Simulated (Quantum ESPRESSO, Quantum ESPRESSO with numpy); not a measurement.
# ZnSe (Stilleite): band edges against volume, part 3 of 3

How do the gap and the masses of ZnSe (Stilleite) follow its volume? The cell was relaxed beforehand at this level; its volume lies 2.0 % under that of the starting entry.

Quantum ESPRESSO 7.5; DFT PBEsol, scalar-relativistic, plane waves, GBRV ultrasoft pseudopotentials.

So far, gap (eV): step 4 (band edges, V/V0 = 1) 1.24; step 10 (cell volume -4.0 %) 1.41; step 12 (cell volume +4.0 %) 1.09; step 14 (cell volume -6.0 %) 1.49; step 16 (cell volume +6.0 %) 1.02.

## 17. Cell, V/V0 = 0.91

The cell differs from the one that the last finished run ended in (a 4.058 → 3.857 Å, b 4.058 → 3.857 Å, c 4.058 → 3.857 Å).

scf.in reads:

```
&control
   calculation = 'scf'
   prefix = 'x'
   outdir = './tmp'
   pseudo_dir = './pseudo'
   tprnfor = .true.
   tstress = .true.
/
&system
   ibrav = 0
   nat = 2
   ntyp = 2
   ecutwfc = 45.0
   ecutrho = 270.0
   occupations = 'smearing'
   smearing = 'gaussian'
   degauss = 0.001
/
&electrons
   conv_thr = 1.0d-10
   mixing_beta = 0.7
   electron_maxstep = 100
/
ATOMIC_SPECIES
 Zn     65.3800  Zn.upf
 Se     78.9710  Se.upf
CELL_PARAMETERS angstrom
     0.000000000    2.727365633    2.727365633
     2.727365633    0.000000000    2.727365633
     2.727365633    2.727365633    0.000000000
ATOMIC_POSITIONS crystal
 Zn     0.000000000   0.000000000   0.000000000
 Se     0.750000000   0.750000000   0.750000000
K_POINTS automatic
 6 6 6 0 0 0
```

Command:

```bash
> OMP_NUM_THREADS=1 mpirun -n 3 pw.x -nk 3 -in scf.in > scf.out
```

What it wrote:

```text
[banner, memory and clock lines left out]
Program PWSCF v.7.5

     Message from routine setup:
     using ibrav=0 with symmetry is DISCOURAGED, use correct ibrav instead

     G-vector sticks info

     bravais-lattice index     =            0
     lattice parameter (alat)  =       7.2888  a.u.
     unit-cell volume          =     273.8147 (a.u.)^3
     number of atoms/cell      =            2
     number of atomic types    =            2
[...]
Total force =     0.000000     Total SCF correction =     0.000000

     Computing stress (Cartesian axis) and pressure

          total   stress  (Ry/bohr**3)                   (kbar)     P=       77.57
   0.00052733  -0.00000000  -0.00000000           77.57       -0.00       -0.00
  -0.00000000   0.00052733  -0.00000000           -0.00       77.57       -0.00
  -0.00000000  -0.00000000   0.00052733           -0.00       -0.00       77.57

     XML data file, charge density, pseudopotentials, collected wavefunctions
[key lines of the parts left out:]
!    total energy              =    -504.63562167 Ry
the Fermi energy is     9.2323 ev
convergence has been achieved in   9 iterations
```

The job ended after 6.5 s (3 MPI ranks of Intel Xeon at 2.80GHz (Skylake/Cascade Lake), shared host; peak memory 0.19 GiB; 19 s of CPU time).

The pressure is 7.76 GPa.

The run ends at a pressure of 7.76 GPa.

## 18. Band edges, V/V0 = 0.91

bands.in reads:

```
&control
  verbosity = 'high'
   calculation = 'bands'
   prefix = 'x'
   outdir = './tmp'
   pseudo_dir = './pseudo'
/
&system
  nbnd = 21
   ibrav = 0
   nat = 2
   ntyp = 2
   ecutwfc = 45.0
   ecutrho = 270.0
   occupations = 'smearing'
   smearing = 'gaussian'
   degauss = 0.001
/
&electrons
  diago_full_acc = .true.
  diago_thr_init = 1.0d-9
   conv_thr = 1.0d-10
   mixing_beta = 0.7
   electron_maxstep = 100
/
ATOMIC_SPECIES
 Zn     65.3800  Zn.upf
 Se     78.9710  Se.upf
CELL_PARAMETERS angstrom
     0.000000000    2.727365633    2.727365633
     2.727365633    0.000000000    2.727365633
     2.727365633    2.727365633    0.000000000
ATOMIC_POSITIONS crystal
 Zn     0.000000000   0.000000000   0.000000000
 Se     0.750000000   0.750000000   0.750000000
K_POINTS crystal
 106
   0.000000000  0.000000000  0.000000000 1
   0.000000000  0.003472590  0.003472590 1
   0.003472590  0.000000000  0.003472590 1
   0.003472590  0.003472590  0.000000000 1
   0.002455492  0.002455492  0.004910984 1
  -0.002455492  0.002455492  0.000000000 1
   0.002455492  0.004910984  0.002455492 1
  -0.002455492  0.000000000  0.002455492 1
      [... 98 more points cut here ...]
```

Command:

```bash
> OMP_NUM_THREADS=1 mpirun -n 3 pw.x -nk 3 -in bands.in > bands.out
```

What it wrote:

```text
[banner, memory and clock lines left out]
Program PWSCF v.7.5

     Atomic positions and unit cell read from directory:
     ./tmp/x.save/

     Message from routine setup:
     using ibrav=0 with symmetry is DISCOURAGED, use correct ibrav instead

     G-vector sticks info

     bravais-lattice index     =            0
     lattice parameter (alat)  =       7.2888  a.u.
     unit-cell volume          =     273.8147 (a.u.)^3
     number of atoms/cell      =            2
     number of atomic types    =            2
     number of electrons       =        26.00
[...]
13.5311  18.0295  19.5483  19.5533  20.9937

          k =-0.0000 0.0049 0.0000 (  1411 PWs)   bands (ev):

[...]
13.5311  18.0295  19.5483  19.5533  20.9937

          k =-0.0000-0.0000 0.0049 (  1411 PWs)   bands (ev):

[...]
13.5311  18.0295  19.5483  19.5533  20.9937

     [... levels at further points cut ...]
          k = 0.0106-0.0106-0.0106 (  1411 PWs)   bands (ev):

  -117.4054 -71.7326 -71.7326 -71.7326  -6.2478   0.8060   0.8064   0.8064
     1.2920   1.2920   7.8233   7.8568   7.8568   9.5196  13.5279  13.5354
    13.5354  18.0458  19.5211  19.5211  20.9746

     XML data file, pseudopotentials, collected wavefunctions
```

Wall time 14 s (3 MPI ranks); peak memory 0.19 GiB.

Principal masses from central differences at 0.008 and 0.03 1/Å; none where several bands meet, where no mass tensor could be fitted or where the gap at the point is too small for a parabola; 0.04 and 0.08 1/Å away from Γ, extrapolated to zero step, since the plane-wave count jumps with k. Band extrema:

```
      band  point  k1  k2  k3  valleys in the zone  degeneracy  E - E_VBM (eV)  direct gap there (eV)  m1 (m_e)  m2 (m_e)  m3 (m_e)  DOS mass of one valley (m_e)  conductivity mass (m_e)  non-parabolicity (1/eV)
conduction      Γ   0   0   0                    1           1           1.629                  1.629     0.109     0.109     0.109                         0.109                    0.109                     0.68
   valence      Γ   0   0   0                    1           3               0                  1.629         -         -         -                             -                        -                        -
```

The gap is 1.629 eV, +388 meV against the first member of the series.

## 19. Cell, V/V0 = 0.88

The cell differs from the one that the last finished run ended in (a 3.857 → 3.814 Å, b 3.857 → 3.814 Å, c 3.857 → 3.814 Å).

Edit scf.in of step 17 so:

```diff
@@ -27,5 +27,5 @@
 CELL_PARAMETERS angstrom
-     0.000000000    2.727365633    2.727365633
-     2.727365633    0.000000000    2.727365633
-     2.727365633    2.727365633    0.000000000
+     0.000000000    2.697059062    2.697059062
+     2.697059062    0.000000000    2.697059062
+     2.697059062    2.697059062    0.000000000
 ATOMIC_POSITIONS crystal
```

Command:

```bash
> OMP_NUM_THREADS=1 mpirun -n 3 pw.x -nk 3 -in scf.in > scf.out
```

What it wrote:

```text
[banner, memory and clock lines left out]
Program PWSCF v.7.5

     Message from routine setup:
     using ibrav=0 with symmetry is DISCOURAGED, use correct ibrav instead

     G-vector sticks info

     bravais-lattice index     =            0
     lattice parameter (alat)  =       7.2078  a.u.
     unit-cell volume          =     264.7878 (a.u.)^3
     number of atoms/cell      =            2
     number of atomic types    =            2
[...]
Total force =     0.000000     Total SCF correction =     0.000000

     Computing stress (Cartesian axis) and pressure

          total   stress  (Ry/bohr**3)                   (kbar)     P=      113.37
   0.00077069   0.00000000   0.00000000          113.37        0.00        0.00
   0.00000000   0.00077069   0.00000000            0.00      113.37        0.00
   0.00000000   0.00000000   0.00077069            0.00        0.00      113.37

     XML data file, charge density, pseudopotentials, collected wavefunctions
[key lines of the parts left out:]
!    total energy              =    -504.62958832 Ry
the Fermi energy is     9.9626 ev
convergence has been achieved in   9 iterations
```

Elapsed: 6.4 s, on 3 MPI ranks; peak memory 0.19 GiB; 18 s of CPU time.

The pressure is 11.34 GPa.

The run ends at a pressure of 11.34 GPa.

## 20. Band edges, V/V0 = 0.88

bands.in reads:

```
&control
  verbosity = 'high'
   calculation = 'bands'
   prefix = 'x'
   outdir = './tmp'
   pseudo_dir = './pseudo'
/
&system
  nbnd = 21
   ibrav = 0
   nat = 2
   ntyp = 2
   ecutwfc = 45.0
   ecutrho = 270.0
   occupations = 'smearing'
   smearing = 'gaussian'
   degauss = 0.001
/
&electrons
  diago_full_acc = .true.
  diago_thr_init = 1.0d-9
   conv_thr = 1.0d-10
   mixing_beta = 0.7
   electron_maxstep = 100
/
ATOMIC_SPECIES
 Zn     65.3800  Zn.upf
 Se     78.9710  Se.upf
CELL_PARAMETERS angstrom
     0.000000000    2.697059062    2.697059062
     2.697059062    0.000000000    2.697059062
     2.697059062    2.697059062    0.000000000
ATOMIC_POSITIONS crystal
 Zn     0.000000000   0.000000000   0.000000000
 Se     0.750000000   0.750000000   0.750000000
K_POINTS crystal
 106
   0.000000000  0.000000000  0.000000000 1
   0.000000000  0.003434002  0.003434002 1
   0.003434002  0.000000000  0.003434002 1
   0.003434002  0.003434002  0.000000000 1
   0.002428206  0.002428206  0.004856413 1
  -0.002428206  0.002428206  0.000000000 1
   0.002428206  0.004856413  0.002428206 1
  -0.002428206  0.000000000  0.002428206 1
      [... 98 more points cut here ...]
```

Command:

```bash
> OMP_NUM_THREADS=1 mpirun -n 3 pw.x -nk 3 -in bands.in > bands.out
```

What it wrote:

```text
[banner, memory and clock lines left out]
Program PWSCF v.7.5

     Atomic positions and unit cell read from directory:
     ./tmp/x.save/

     Message from routine setup:
     using ibrav=0 with symmetry is DISCOURAGED, use correct ibrav instead

     G-vector sticks info

     bravais-lattice index     =            0
     lattice parameter (alat)  =       7.2078  a.u.
     unit-cell volume          =     264.7878 (a.u.)^3
     number of atoms/cell      =            2
     number of atomic types    =            2
     number of electrons       =        26.00
[...]
14.0199  18.6735  20.1330  20.1382  21.5722

          k = 0.0000 0.0049-0.0000 (  1363 PWs)   bands (ev):

[...]
14.0199  18.6735  20.1330  20.1382  21.5722

          k = 0.0000 0.0000 0.0049 (  1363 PWs)   bands (ev):

[...]
14.0199  18.6735  20.1330  20.1382  21.5722

     [... levels at further points cut ...]
          k = 0.0105-0.0105-0.0105 (  1363 PWs)   bands (ev):

  -117.0153 -71.3424 -71.3424 -71.3424  -5.9975   1.1513   1.1518   1.1518
     1.6738   1.6738   8.3416   8.3739   8.3739  10.1791  14.0172  14.0243
    14.0243  18.6896  20.1049  20.1049  21.5535

     XML data file, pseudopotentials, collected wavefunctions
```

It took 14 s on 3 MPI ranks; peak memory 0.19 GiB; 41 s of CPU time.

Principal masses from central differences at 0.008 and 0.03 1/Å; none where several bands meet, where no mass tensor could be fitted or where the gap at the point is too small for a parabola; 0.04 and 0.08 1/Å away from Γ, extrapolated to zero step, since the plane-wave count jumps with k. Band extrema:

```
      band  point  k1  k2  k3  valleys in the zone  degeneracy  E - E_VBM (eV)  direct gap there (eV)  m1 (m_e)  m2 (m_e)  m3 (m_e)  DOS mass of one valley (m_e)  conductivity mass (m_e)  non-parabolicity (1/eV)
conduction      Γ   0   0   0                    1           1           1.773                  1.773     0.115     0.115     0.115                         0.115                    0.115                     0.64
   valence      Γ   0   0   0                    1           3               0                  1.773         -         -         -                             -                        -                        -
```

The gap is 1.773 eV, +532 meV against the first member of the series.

## 21. The series

This step: DFT PBEsol, scalar-relativistic, plane waves, GBRV ultrasoft pseudopotentials (Quantum ESPRESSO with numpy post-processing).

Volume imposed; symmetry fixes shape and sites; hole masses are thermal values and scatter by a few per cent. Series, by row:

```
V/V0  strain of the first free axis  strain of the second free axis  pressure (GPa)  volume (Å³/atom)  gap (eV)  VBM  CBM  electron conductivity mass (m_e)  hole conductivity mass (m_e)
0.88                              -                               -           11.34             19.62     1.773    Γ    Γ                             0.115                         0.564
0.91                              -                               -            7.76             20.29     1.629    Γ    Γ                             0.109                         0.588
0.94                              -                               -            4.74             20.96     1.493    Γ    Γ                             0.103                         0.611
0.96                              -                               -            2.98              21.4     1.406    Γ    Γ                            0.0989                         0.654
0.98                              -                               -            1.42             21.85     1.322    Γ    Γ                            0.0951                          0.67
   1                              -                               -            0.03             22.29     1.241    Γ    Γ                            0.0912                         0.686
1.02                              -                               -           -1.23             22.74     1.163    Γ    Γ                            0.0874                         0.703
1.04                              -                               -           -2.35             23.19     1.088    Γ    Γ                            0.0835                         0.718
1.06                              -                               -           -3.35             23.63     1.016    Γ    Γ                            0.0797                         0.733
```

## 22. Summary of results

| Item | Value |
| --- | --- |
| V/V0 = 0.88 | gap 1.773 eV, electron conductivity mass 0.115 mₑ, pressure 11.3 GPa |
| V/V0 = 0.91 | gap 1.629 eV, electron conductivity mass 0.109 mₑ, pressure 7.8 GPa |
| V/V0 = 0.94 | gap 1.493 eV, electron conductivity mass 0.103 mₑ, pressure 4.7 GPa |
| V/V0 = 0.96 | gap 1.406 eV, electron conductivity mass 0.0989 mₑ, pressure 3.0 GPa |
| V/V0 = 0.98 | gap 1.322 eV, electron conductivity mass 0.0951 mₑ, pressure 1.4 GPa |
| V/V0 = 1 | gap 1.241 eV, electron conductivity mass 0.0912 mₑ, pressure 0.0 GPa |
| V/V0 = 1.02 | gap 1.163 eV, electron conductivity mass 0.0874 mₑ, pressure -1.2 GPa |
| V/V0 = 1.04 | gap 1.088 eV, electron conductivity mass 0.0835 mₑ, pressure -2.4 GPa |
| V/V0 = 1.06 | gap 1.016 eV, electron conductivity mass 0.0797 mₑ, pressure -3.4 GPa |

A parabola through the 5 volumes nearest rest with the conduction minimum at Γ gives dE_g/dlnV = -3.97 eV at V/V0 = 1, and the pressures give a bulk modulus of 66 GPa there, so the gap moves by 60 meV/GPa. The structure type is kept, and no dislocations or phase changes relieve the strain. Masses in the series are curvatures where the edge is a single band and thermal averages where it is degenerate or crowded, so they are not all alike in kind. Semilocal functionals usually give gaps that are too small, and light masses that are too light along with them. Spin–orbit coupling is left out, which can shift and split bands of the heavier elements.

[Launcher and loader lines and one remark on files are left out of these logs.]

[Logs are printed without paths, hosts, clocks, repeated set-up lines and the standing remarks that a program may print on its own settings, such as how far it seeks lower states.]

[Hosts, paths, dates, database ids (printed as entryN), source tags and the programs' standing remarks are cut or masked in the printed files.]
